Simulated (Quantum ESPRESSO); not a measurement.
## GaN: electronic free energy of the static lattice less the lowest against volume, fitted and tested on a withheld row

System: GaN, 1 Ga and 1 N in the cell, space group F-43m. From the study “GaN (F-43m): a worked LO-TO splitting”.

Method: DFT LDA, scalar-relativistic, plane waves, PseudoDojo norm-conserving pseudopotentials (Quantum ESPRESSO 7.5). Settings shared by all rows: cutoff 92 Ry, 12×12×12 k-mesh, fixed occupations, SCF threshold 1.00e-12 Ry.

Each row is one run; the cell is scaled evenly and the fractional positions agree within 0.0002.

Computed values, one withheld (times on 4 MPI ranks of Intel Xeon Platinum 8375C at 2.90GHz (Ice Lake), shared host):

```
volume (Å³/atom)  electronic free energy of the static lattice less the lowest (meV/atom)   time
          10.374                                                                    28.26    8 s
          10.705                                                                        ?  9.2 s
          11.036                                                                     0.00   12 s
          11.367                                                                     5.88   11 s
          11.698                                                                    22.48  9.9 s
```

**Question.** What electronic free energy of the static lattice less the lowest should the row at volume = 10.705 Å³/atom hold? Fit a suitable law to the other rows.

**Law.** Energy against volume follows the Birch–Murnaghan form, which is a polynomial in the Eulerian strain: second order (which fixes B′ at 4), a parabola in t = (V/11.036)^(−2/3) − 1. In symbols, E = c0 + c1 t + c2 t², with electronic free energy of the static lattice less the lowest in meV/atom.

**Fit.** Least squares on 4 rows gives c0 = 0.029657, c1 = 8.8033 and c2 = 15714.4.

```
volume (Å³/atom)          t  computed     fit  computed − fit
          10.374   0.042102     28.26  28.256           0.004
          11.036          0      0.00   0.030          -0.030
          11.367  -0.019508      5.88   5.838           0.042
          11.698  -0.038092     22.48  22.496          -0.016
```

The slope vanishes at t = -2.80e-4, so the minimum lies at V = 11.036 × (1 + t)^(−3/2) = 11.04 Å³/atom. There B = V d²E/dV² = (4/9)(1 + t)² (d²E/dt²) / V = 203 GPa.

**Prediction.** At volume = 10.705 Å³/atom, t = 0.020509, so the law predicts 6.820 meV/atom. The computed value is 6.73 meV/atom, 0.090 below the prediction. The row lies between fitted rows, so this is an interpolation.

[Host names and launcher messages were left out of these logs when they were recorded.]

[Logs are printed without paths, hosts, clocks, repeated set-up lines and the standing remarks that a program may print on its own settings, such as how far it seeks lower states.]

[Hosts, paths, dates, database ids (printed as entryN), source tags and the programs' standing remarks are cut or masked in the printed files.]
